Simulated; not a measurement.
# Polarisability and absorbance of two-dimensional EuH2O2 (model structure)

Wanted: the polarisability per area and the absorbance of a EuH2O2 (model structure) sheet. The cell was made here by substitution or stacking, whether or not such a phase is known.

Calculated with an electronic-structure code; DFT, PBE+U, plane-wave PAW, default files, scalar-relativistic, independent-particle optical response without local fields.

### 1. The structure

The cell holds 5 atoms: 1 Eu, 2 O and 2 H. Its edges and angles: a = 3.828 Å, b = 3.828 Å, c = 32.526 Å, α = 90.0°, β = 90.0°, γ = 59.2°. All Ca replaced by Eu in a single layer of CaH2O2. Vacuum lies along c. The height across the vacuum is the one that the program set for its solve, not the one typed.

### 2. Relaxation

Spectra hang on bond lengths, so the cell is first brought to its minimum.

This step: DFT, PBE+U, plane-wave PAW, default files, scalar-relativistic, relaxation.

input.yaml

```yaml
crystal:
  lattice:
    - [3.82770108, 0.0, 0.0]
    - [1.95767359, 3.2891959, 0.0]
    - [0.0, 0.0, 20.14121473]
  atoms:
    - { symbol: Eu, position: [0.32933318, 0.33209018, 0.5], spin: 7.0 }
    - { symbol: O, position: [0.0, 0.0, 0.5598824] }
    - { symbol: O, position: [0.66142336, 0.66142336, 0.4401176] }
    - { symbol: H, position: [0.91172372, 0.08850572, 0.60830592] }
    - { symbol: H, position: [0.57291764, 0.74969964, 0.39169408] }
  periodic: [true, true, false]
magnetization:
  spin_polarized: true
kpoints:
  mp_grid: { grid: [8, 8, 1] }
scf:
  occupations: { method: fermi_dirac, width: 0.05 }
hamiltonian:
  xc: pbe
  pseudopotentials: { kind: paw }
  hubbard: [{ species: Eu, l: f, u_eff: 6 }]
output:
  forces: true
  stress: true
relax:
  f_tol: 0.02
  max_steps: 50
  cell: {}
```

Started as:

```
> dft run input.yaml --threads 4 --pin off --max-ram 8192MiB --backend cpu --events-out ev --progress --plain --runs-dir out
```

Numbers of over 12 decimals in the logs are rounded to 6 here.

The log of the run:

```text
Warning: crystal.periodic: the lattice vector that does not repeat stood 0.000° off the slab's normal, 20.141 Å along it as the deck builds it. The run solves the slab on a vector along the normal, 32.526 Å long, with every atom where it was (on the deck's vector they left 15.78 Å outside them, and the widest stretch free of ions among them is 1.21 Å). A fractional position that the run reports is one of the run's ce [...]
crystal.periodic: the lattice vector that does not repeat stood 0.000° off the slab's normal, 20.141 Å along it as the deck builds it. The run solves the slab on a vector along the normal, 32.526 Å long, with every atom where it was (on the deck's vector they left 15.78 Å outside them, and the widest stretch free of ions among them is 1.21 Å). A fractional position that the run reports is one of the run's cell, which [...]
Eu: projections on atomic orbitals take those of the free atom [Kr 4d10] 4f7 5s2 5p6 5d0 6s2, of charge +0.00 (hamiltonian.pseudopotentials.projection_atoms); the dataset's partial waves leave at most 1.0e-3 of an orbital's norm unspanned inside its sphere
O: projections on atomic orbitals take those of the free atom [He] 2s2 2p4, of charge +0.00 (hamiltonian.pseudopotentials.projection_atoms); the dataset's partial waves leave at most 1.9e-8 of an orbital's norm unspanned inside its sphere
H: projections on atomic orbitals take those of the free atom 1s1, of charge +0.00 (hamiltonian.pseudopotentials.projection_atoms); the dataset's partial waves leave at most 1.2e-11 of an orbital's norm unspanned inside its sphere
Engine: dft, x86_64-unknown-linux-gnu
Pseudopotentials: kind: paw
Pseudopotential: Eu, paw, valence charge 17, recommended cutoff 420 eV (normal), Eu.paw
Pseudopotential: O, paw, valence charge 6, recommended cutoff 420 eV (normal), O.paw
Pseudopotential: H, paw, valence charge 1, recommended cutoff 420 eV (normal), H.paw
Functional definition: PBE
  parameter kappa = 0.804
  parameter beta = 0.066725
  exchange = pbe_x(kappa = kappa, mu = beta*pi^2/3)
  correlation = pbe_c(beta = beta)
Crystal: 5 atoms, lattice volume = 409.500 Å³
Basis set: ecut = 420 eV, 7993 PW (Γ), exchange–correlation on 54×54×450 points (8 copies of the dense FFT grid, shifted against one another)
Bands: 24, of which v1, the nominal top of the filled ones, is band 16 counted from 1 (15 counted from 0)
Symmetry: 2 space group operations
Space group: C2 (ITA 5), of the structure as read, at distance tolerance 7.4e-5 Å
Magnetic group: BNS 5.13 (UNI 20), of the structure as read, at distance tolerance 7.4e-5 Å
k-points: 21 of 64 (time reversal used)
Non-local potential: Eu, projectors of the file, l = 0: 3, l = 1: 2, l = 2: 2, l = 3: 3
Non-local potential: O, projectors of the file, l = 0: 2, l = 1: 2, l = 2: 1
Non-local potential: H, projectors of the file, l = 0: 2, l = 1: 1
PAW form: soft (Blöchl's): semilocal exchange-correlation on the pseudo side does not see the compensation charge
PAW one-centre angular grid: Eu, 590 points (default); XC on 64 Gauss nodes
PAW one-centre angular grid: O, 110 points (default); XC on 64 Gauss nodes
PAW one-centre angular grid: H, 110 points (default); XC on 64 Gauss nodes
Initial density: superposition of atomic densities (neutral atoms: chi_scale 0, normalization atom)
Starting moments: Σ|m| = 7 μB on 1 of 5 sites
Initial wavefunctions: pseudopotential atomic-orbital guess
Functional: x = pbe(κ = 0.804, μ = 0.219515), c = pbe(β = 0.066725)
SCF iter   1: F=—  HF=-9938.910298 eV  |F-HF|=—  |Δ(HF+E_count)|=         —  Δρ=1.05e-1 (↑1.05e-1 ↓8.13e-2)  dr2=1.66e1  dr2_m=2.99e1  M=7.000 μB ∫|m|=7.179 μB  β_m=1.00  ethr=3.10e-3  ⟨swp⟩=12.5  Hψ=6690  notcnv=0
preconditioner: auto → Resta (q_TF=auto, 1.774 Å⁻¹)  ε∞=1.4  [insulator: Δε(μ)=5.005 eV  Ē_g=15.316 eV  σ=0.050 eV  W_gap=1.00  n_scr=18 (ndim 8)  ℏωp=9.9 eV  f_vac=0.781  D(μ)=0.00/eV (n_scr^D=0)  ε∞_Penn≈1.4  vacuum switching on, ρ_ref=1.7e-2 e/Å³]
spin=Collinear: Resta preconditioning applied to the charge; magnetization (m = ρ↑ − ρ↓) channel mixes plain (no charge-response kernel on spin).
SCF iter   2: F=—  HF=-9928.258434 eV  |F-HF|=—  |Δ(HF+E_count)|=    1.07e1  Δρ=1.78e-2 (↑1.78e-2 ↓1.16e-2)  dr2=1.77e0  dr2_m=4.69e-1  M=7.000 μB ∫|m|=7.140 μB  β_m=1.00  ethr=3.10e-3  ⟨swp⟩=5.5  Hψ=3180  notcnv=0  defer=99
SCF iter   3: F=—  HF=-9930.644147 eV  |F-HF|=—  |Δ(HF+E_count)|=    2.39e0  Δρ=7.67e-3 (↑7.67e-3 ↓6.62e-3)  dr2=4.13e-1  dr2_m=1.28e-2  M=7.000 μB ∫|m|=7.126 μB  β_m=1.00  ethr=3.10e-3  ⟨swp⟩=7.6  Hψ=3378  notcnv=0  defer=104
SCF iter   4: F=—  HF=-9933.402744 eV  |F-HF|=—  |Δ(HF+E_count)|=    2.76e0  Δρ=2.38e-3 (↑2.38e-3 ↓1.87e-3)  dr2=2.44e-2  dr2_m=1.12e-2  M=7.000 μB ∫|m|=7.115 μB  β_m=0.30  ethr=1.33e-3  ⟨swp⟩=6.7  Hψ=3320  notcnv=0  defer=95
SCF iter   5: F=—  HF=-9935.110635 eV  |F-HF|=—  |Δ(HF+E_count)|=    1.71e0  Δρ=2.33e-3 (↑1.11e-3 ↓2.33e-3)  dr2=1.04e-2  dr2_m=9.02e-3  M=7.000 μB ∫|m|=7.112 μB  β_m=0.30  ethr=7.87e-5  ⟨swp⟩=5.0  Hψ=2955  notcnv=0  defer=86
SCF iter   6: F=—  HF=-9935.779799 eV  |F-HF|=—  |Δ(HF+E_count)|=   6.69e-1  Δρ=2.22e-3 (↑1.04e-3 ↓2.22e-3)  dr2=6.62e-3  dr2_m=8.94e-3  M=7.000 μB ∫|m|=7.108 μB  β_m=0.30  ethr=3.37e-5  ⟨swp⟩=4.2  Hψ=2367  notcnv=0  defer=80
Mixer restart at iter 6: flushing history
spin-set hold released at iteration 6 (site moments contracting): the magnetisation degrees of freedom join the quasi-Newton model from the next iteration; the mixer history was flushed
SCF iter   7: F=—  HF=-9936.154679 eV  |F-HF|=—  |Δ(HF+E_count)|=   3.75e-1  Δρ=1.91e-3 (↑1.20e-3 ↓1.91e-3)  dr2=1.65e-3  dr2_m=8.79e-3  M=7.000 μB ∫|m|=7.106 μB  β_m=0.61  ethr=2.13e-5  ⟨swp⟩=3.1  Hψ=2064  notcnv=0  defer=74
SCF iter   8: F=—  HF=-9936.497500 eV  |F-HF|=—  |Δ(HF+E_count)|=   3.43e-1  Δρ=7.30e-4 (↑4.78e-4 ↓7.30e-4)  dr2=3.52e-3  dr2_m=4.99e-4  M=7.000 μB ∫|m|=7.105 μB  β_m=0.58  ethr=5.33e-6  ⟨swp⟩=4.8  Hψ=2967  notcnv=0  defer=67
SCF iter   9: F=—  HF=-9936.498117 eV  |F-HF|=—  |Δ(HF+E_count)|=   6.17e-4  Δρ=5.33e-4 (↑5.33e-4 ↓3.21e-4)  dr2=7.19e-4  dr2_m=5.36e-4  M=7.000 μB ∫|m|=7.103 μB  β_m=0.61  ethr=5.33e-6  ⟨swp⟩=3.2  Hψ=2015  notcnv=0  defer=67
SCF iter  10: F=—  HF=-9936.498153 eV  |F-HF|=—  |Δ(HF+E_count)|=   3.65e-5  Δρ=2.05e-4 (↑2.05e-4 ↓1.12e-4)  dr2=4.24e-5  dr2_m=9.09e-5  M=7.000 μB ∫|m|=7.104 μB  β_m=0.64  ethr=2.32e-6  ⟨swp⟩=3.0  Hψ=2048  notcnv=0  defer=62
[...]
-0.000000       0.000000       0.000000
  P = ½ c Tr σ = -0.0000 N/m
Occupation matrices written to <dir>
--- The result so far, ahead of a search for a lower minimum behind the relaxation; the run's own can be another ---
--- Relaxed structure (10 steps of the walk, 9 accepted, 3 SCFs on fresh bases) ---
  F+E_penalty+E_count = -9936.74703086 eV   max|allowed force component| = 7.722e-5 eV/Å   (the final SCF, on the basis selected at the relaxed cell)
  cell:  # Å, volume = 432.3642 Å³
    - [3.917950, -0.025660, 0]
    - [1.981781, 3.379872, 0]
    - [0, 0, 32.525651]
  atoms:
    - { symbol: Eu, position: [0.295084, 0.366339, 0.309620] }
    - { symbol: O, position: [-0.038229, 0.033024, 0.346260] }
    - { symbol: O, position: [0.628399, 0.699653, 0.272981] }
    - { symbol: H, position: [0.961758, 0.033038, 0.376021] }
    - { symbol: H, position: [0.628386, 0.699665, 0.243220] }
--- Search for a lower minimum behind the relaxation: the rows below count on from the relaxation's ---
SCF iter   1: F=—  HF=-9939.410694 eV  |F-HF|=—  |Δ(HF+E_count)|=         —  Δρ=1.03e-1 (↑1.03e-1 ↓7.94e-2)  dr2=1.71e1  dr2_m=3.00e1  M=7.000 μB ∫|m|=7.163 μB  β_m=1.00  ethr=3.10e-3  ⟨swp⟩=12.6  Hψ=6442  notcnv=0
preconditioner: auto → Resta (q_TF=auto, 1.759 Å⁻¹)  ε∞=1.4  [insulator: Δε(μ)=5.183 eV  Ē_g=15.464 eV  σ=0.050 eV  W_gap=1.00  n_scr=18 (ndim 8)  ℏωp=9.6 eV  f_vac=0.783  D(μ)=0.00/eV (n_scr^D=0)  ε∞_Penn≈1.4  vacuum switching on, ρ_ref=1.7e-2 e/Å³]
spin=Collinear: Resta preconditioning applied to the charge; magnetization (m = ρ↑ − ρ↓) channel mixes plain (no charge-response kernel on spin).
SCF iter   2: F=—  HF=-9928.560408 eV  |F-HF|=—  |Δ(HF+E_count)|=    1.09e1  Δρ=1.76e-2 (↑1.76e-2 ↓1.13e-2)  dr2=1.85e0  dr2_m=4.79e-1  M=7.000 μB ∫|m|=7.133 μB  β_m=1.00  ethr=3.10e-3  ⟨swp⟩=5.1  Hψ=3382  notcnv=0  defer=99
SCF iter   3: F=—  HF=-9930.907647 eV  |F-HF|=—  |Δ(HF+E_count)|=    2.35e0  Δρ=7.45e-3 (↑7.45e-3 ↓6.44e-3)  dr2=4.28e-1  dr2_m=1.32e-2  M=7.000 μB ∫|m|=7.122 μB  β_m=1.00  ethr=3.10e-3  ⟨swp⟩=7.5  Hψ=3355  notcnv=0  defer=98
SCF iter   4: F=—  HF=-9933.630845 eV  |F-HF|=—  |Δ(HF+E_count)|=    2.72e0  Δρ=2.07e-3 (↑2.07e-3 ↓1.69e-3)  dr2=2.00e-2  dr2_m=9.39e-3  M=7.000 μB ∫|m|=7.112 μB  β_m=0.30  ethr=1.38e-3  ⟨swp⟩=6.7  Hψ=3316  notcnv=0  defer=78
SCF iter   5: F=—  HF=-9935.350925 eV  |F-HF|=—  |Δ(HF+E_count)|=    1.72e0  Δρ=2.18e-3 (↑1.18e-3 ↓2.18e-3)  dr2=7.28e-3  dr2_m=9.76e-3  M=7.000 μB ∫|m|=7.109 μB  β_m=0.30  ethr=6.45e-5  ⟨swp⟩=5.2  Hψ=2856  notcnv=0  defer=74
SCF iter   6: F=—  HF=-9936.020741 eV  |F-HF|=—  |Δ(HF+E_count)|=   6.70e-1  Δρ=2.11e-3 (↑1.10e-3 ↓2.11e-3)  dr2=5.14e-3  dr2_m=9.37e-3  M=7.000 μB ∫|m|=7.104 μB  β_m=0.30  ethr=2.35e-5  ⟨swp⟩=3.7  Hψ=2306  notcnv=0  defer=65
Mixer restart at iter 6: flushing history
spin-set hold released at iteration 6 (site moments contracting): the magnetisation degrees of freedom join the quasi-Newton model from the next iteration; the mixer history was flushed
SCF iter   7: F=—  HF=-9936.400146 eV  |F-HF|=—  |Δ(HF+E_count)|=   3.79e-1  Δρ=1.84e-3 (↑1.19e-3 ↓1.84e-3)  dr2=1.52e-3  dr2_m=8.76e-3  M=7.000 μB ∫|m|=7.102 μB  β_m=0.62  ethr=1.66e-5  ⟨swp⟩=2.7  Hψ=1953  notcnv=0  defer=58
SCF iter   8: F=—  HF=-9936.746410 eV  |F-HF|=—  |Δ(HF+E_count)|=   3.46e-1  Δρ=6.70e-4 (↑5.18e-4 ↓6.70e-4)  dr2=2.77e-3  dr2_m=6.67e-4  M=7.000 μB ∫|m|=7.100 μB  β_m=0.61  ethr=4.89e-6  ⟨swp⟩=5.2  Hψ=3021  notcnv=0  defer=55
SCF iter   9: F=—  HF=-9936.747160 eV  |F-HF|=—  |Δ(HF+E_count)|=   7.49e-4  Δρ=4.97e-4 (↑4.97e-4 ↓3.31e-4)  dr2=1.15e-3  dr2_m=3.99e-4  M=7.000 μB ∫|m|=7.099 μB  β_m=0.60  ethr=4.89e-6  ⟨swp⟩=3.4  Hψ=2164  notcnv=0  defer=52
SCF iter  10: F=—  HF=-9936.747033 eV  |F-HF|=—  |Δ(HF+E_count)|=   1.27e-4  Δρ=2.21e-4 (↑2.21e-4 ↓1.30e-4)  dr2=9.29e-5  dr2_m=1.07e-4  M=7.000 μB ∫|m|=7.099 μB  β_m=0.76  ethr=3.71e-6  ⟨swp⟩=2.8  Hψ=1594  notcnv=0  defer=49
SCF iter  11: F=—  HF=-9936.747047 eV  |F-HF|=—  |Δ(HF+E_count)|=   1.42e-5  Δρ=6.92e-5 (↑5.98e-5 ↓6.92e-5)  dr2=5.42e-5  dr2_m=1.11e-6  M=7.000 μB ∫|m|=7.099 μB  β_m=0.58  ethr=3.00e-7  ⟨swp⟩=2.6  Hψ=1820  notcnv=0  defer=48
SCF iter  12: F=—  HF=-9936.747031 eV  |F-HF|=—  |Δ(HF+E_count)|=   1.62e-5  Δρ=1.57e-5 (↑8.96e-6 ↓1.57e-5)  dr2=9.07e-7  dr2_m=3.24e-7  M=7.000 μB ∫|m|=7.100 μB  β_m=0.76  ethr=1.75e-7  ⟨swp⟩=2.3  Hψ=1600  notcnv=0  defer=48
SCF iter  13: F=-9936.747031 eV  HF=-9936.747031 eV  |F-HF|=1.48e-8  |Δ(HF+E_count)|=   2.58e-8  Δρ=1.77e-6 (↑8.67e-7 ↓1.77e-6)  dr2=1.77e-8  dr2_m=1.50e-9  M=7.000 μB ∫|m|=7.099 μB  ethr=3.23e-10  ⟨swp⟩=2.6  Hψ=3613  notcnv=0
SCF 1 converged in 13 iterations: F = -9936.747031 eV  dr2 = 1.77e-8
WARN: a single-point calculation of the run's input, under the relaxation's own `scf.mixing.negative_modes` where the relaxation goes by `scf.lower_state_search: light` itself or types `scf.max_iter`, was made at the relaxed geometry, from the atoms, in 13 SCF iterations in all. It converged +0.0 meV from the relaxation's final energy, with moments (6.77, -0.01, -0.01, 0.00, 0.00 Bohr magnetons, atom by atom), which  [...]
SCF converged after 8 iterations
an eigenvalue changed by more than its tolerance at an iteration that met the thresholds in force, so the SCF went on 2 times, its first undamped step at iteration 7: the last check found none over its tolerance
Magnetization: 7.0000 μB (19.0000 up, 12.0000 down)
Absolute magnetization: 7.0995 μB (∫|ρ↑−ρ↓|, with the PAW one-centre terms)
Spin contamination: 0.0062 ħ² per cell (⟨S²⟩ above its minimum at these occupations)
Per-site moments (μB) at R_I (Å): [(6.769388, 1.054619), (-0.010946, 0.399296), (-0.010946, 0.399296), (0.000313498, 0.399296), (0.000313498, 0.399296)]
Free energy (F): -9936.747031 eV
Harris-Foulkes:  -9936.747031 eV  (|F-HF|=7.46e-11)
Internal energy: -9936.747031 eV  (E = F + TS)
E sigma→0 (E₀):  -9936.747031 eV
Entropy (-TS):   -0.000000 eV (-0.000 meV/atom)
Fermi energy:    -1.981467 eV
--- Per-component energies (eV) ---
  E_band       = -388.078446
  E_kinetic    = 728.305804
  E_local      = -48428.371059  (includes V_loc(G=0)·N_el)
  E_nonlocal   = 582.872230
  E_hartree    = 23732.913762
  E_xc         = -341.923540
  E_vxc        = -413.080510  (∫ρ·V_xc dr)
  E_hubbard    = 0.092727  (on-site DFT+U / exact-exchange correction)
  E_vhub       = -20.824369  (the Hubbard potential's part of the band-sum identity)
  E_paw        = -6710.963486  (= ΣΔE_a)
  E_vpaw       = -302.810390  (= ΣTr[D̂ρ^β])
  E_aug_tail   = 0.002370  (compensation charges beyond the density's cutoff)
  E_ewald      = 20500.324163
  E_smearing   = -0.000000  (= −TS)
  E_closure    = -0.000000  (closes the sum)
  Σ components = -9936.747031   (vs F -9936.747031, Δ=0.00e0)
--- Forces (eV/Å), atoms counted from 1 ---
  atom   1  Eu    -0.00000504     0.00000887    -0.00000000
  atom   2  O      0.00002885     0.00003912     0.00007722
  atom   3  O     -0.00004837    -0.00000478    -0.00007722
  atom   4  H      0.00001081    -0.00002250    -0.00001413
  atom   5  H      0.00001380    -0.00002080     0.00001413
  max |Σ_I F_I| component: 9.21e-8 eV/Å
--- 2D stress c σ (N/m, compression-positive) ---
       -0.001336      -0.002214      -0.000000
       -0.002214       0.001299       0.000000
       -0.000000       0.000000       0.000000
  P = ½ c Tr σ = -0.0000 N/m
--- Relaxed structure (10 steps of the walk, 9 accepted, 3 SCFs on fresh bases) ---
  F+E_penalty+E_count = -9936.74703086 eV   max|allowed force component| = 7.722e-5 eV/Å   (the final SCF, on the basis selected at the relaxed cell)
  cell:  # Å, volume = 432.3642 Å³
    - [3.917950, -0.025660, 0]
    - [1.981781, 3.379872, 0]
    - [0, 0, 32.525651]
  atoms:
    - { symbol: Eu, position: [0.295084, 0.366339, 0.309620] }
    - { symbol: O, position: [-0.038229, 0.033024, 0.346260] }
    - { symbol: O, position: [0.628399, 0.699653, 0.272981] }
    - { symbol: H, position: [0.961758, 0.033038, 0.376021] }
    - { symbol: H, position: [0.628386, 0.699665, 0.243220] }
```

Elapsed: 84 s, on 4 threads of Intel Xeon 6975P-C (Granite Rapids), shared host; peak memory 1.1 GiB.

With the open boundary the program solves in a cell lengthened to 32.5 Å along the normal; volumes below are of that cell.

Step by step:

| step | energy less that of the first step (eV) | largest force component (eV/Å) | volume (Å³) |
| --- | --- | --- | --- |
| 1 | 0.0000 | 2.4769 | 409.50 |
| 2 | -0.0843 | 2.2889 | 420.46 |
| 3 | 0.0229 | 3.9631 | 415.70 |
| 4 | -0.2218 | 0.5078 | 421.19 |
| 5 | -0.2333 | 0.1252 | 425.77 |
| 6 | -0.2339 | 0.0060 | 428.48 |
| 7 | -0.2338 | 0.0014 | 428.79 |
| 8* | -0.2480 | 0.0012 | 428.79 |
| 9 | -0.2472 | 0.0046 | 431.51 |
| 10* | -0.2488 | 0.0043 | 431.51 |
| 11 | -0.2483 | 0.0210 | 432.39 |
| 12 | -0.2483 | 0.0002 | 432.36 |
| 13* | -0.2489 | 0.0001 | 432.36 |
| 13* | -0.2489 | 0.0001 | 432.36 |

Relaxation steps marked * repeat the geometry before them on a plane-wave basis chosen anew for their cell, so energy and pressure can jump there. Relaxation step 3 was tried and not accepted.

The run keeps the 2 symmetry operations that it works with, so distortions that break them were not tested.

| cell as run | before | after | change |
| --- | --- | --- | --- |
| a (Å) | 3.828 | 3.918 | +2.4 % |
| b (Å) | 3.828 | 3.918 | +2.4 % |
| γ (°) | 59.24 | 59.99 | +1.3 % |

The atoms that moved most (Å, along periodic axes as changes of fractional coordinates times the final cell, across vacuum about the mean position):

| atom | dx | dy | dz | length |
| --- | --- | --- | --- | --- |
| H4 | 0.086 | -0.189 | -0.022 | 0.209 |
| H5 | 0.118 | -0.171 | 0.022 | 0.209 |
| O2 | -0.084 | 0.113 | -0.014 | 0.141 |
| O3 | -0.054 | 0.130 | 0.014 | 0.141 |
| Eu1 | -0.066 | 0.117 | 0.000 | 0.134 |

Final coordinates:

```xyz
5
Lattice="3.9179 -0.0257 0.0000 1.9818 3.3799 0.0000 0.0000 0.0000 32.5257" Properties=species:S:1:pos:R:3
Eu    1.8821    1.2306   10.0706
O    -0.0843    0.1126   11.2623
O     3.8486    2.3486    8.8789
H     3.8336    0.0870   12.2303
H     3.8486    2.3487    7.9109
```

The relaxation ends with a largest force component of 7.7e-5 eV/Å.

(Part 1 of 2 ends here.)

[Logs are printed without paths, hosts, clocks, repeated set-up lines and the standing remarks that a program may print on its own settings, such as how far it seeks lower states.]

[Hosts, paths, dates, database ids (printed as entryN), source tags and the programs' standing remarks are cut or masked in the printed files.]
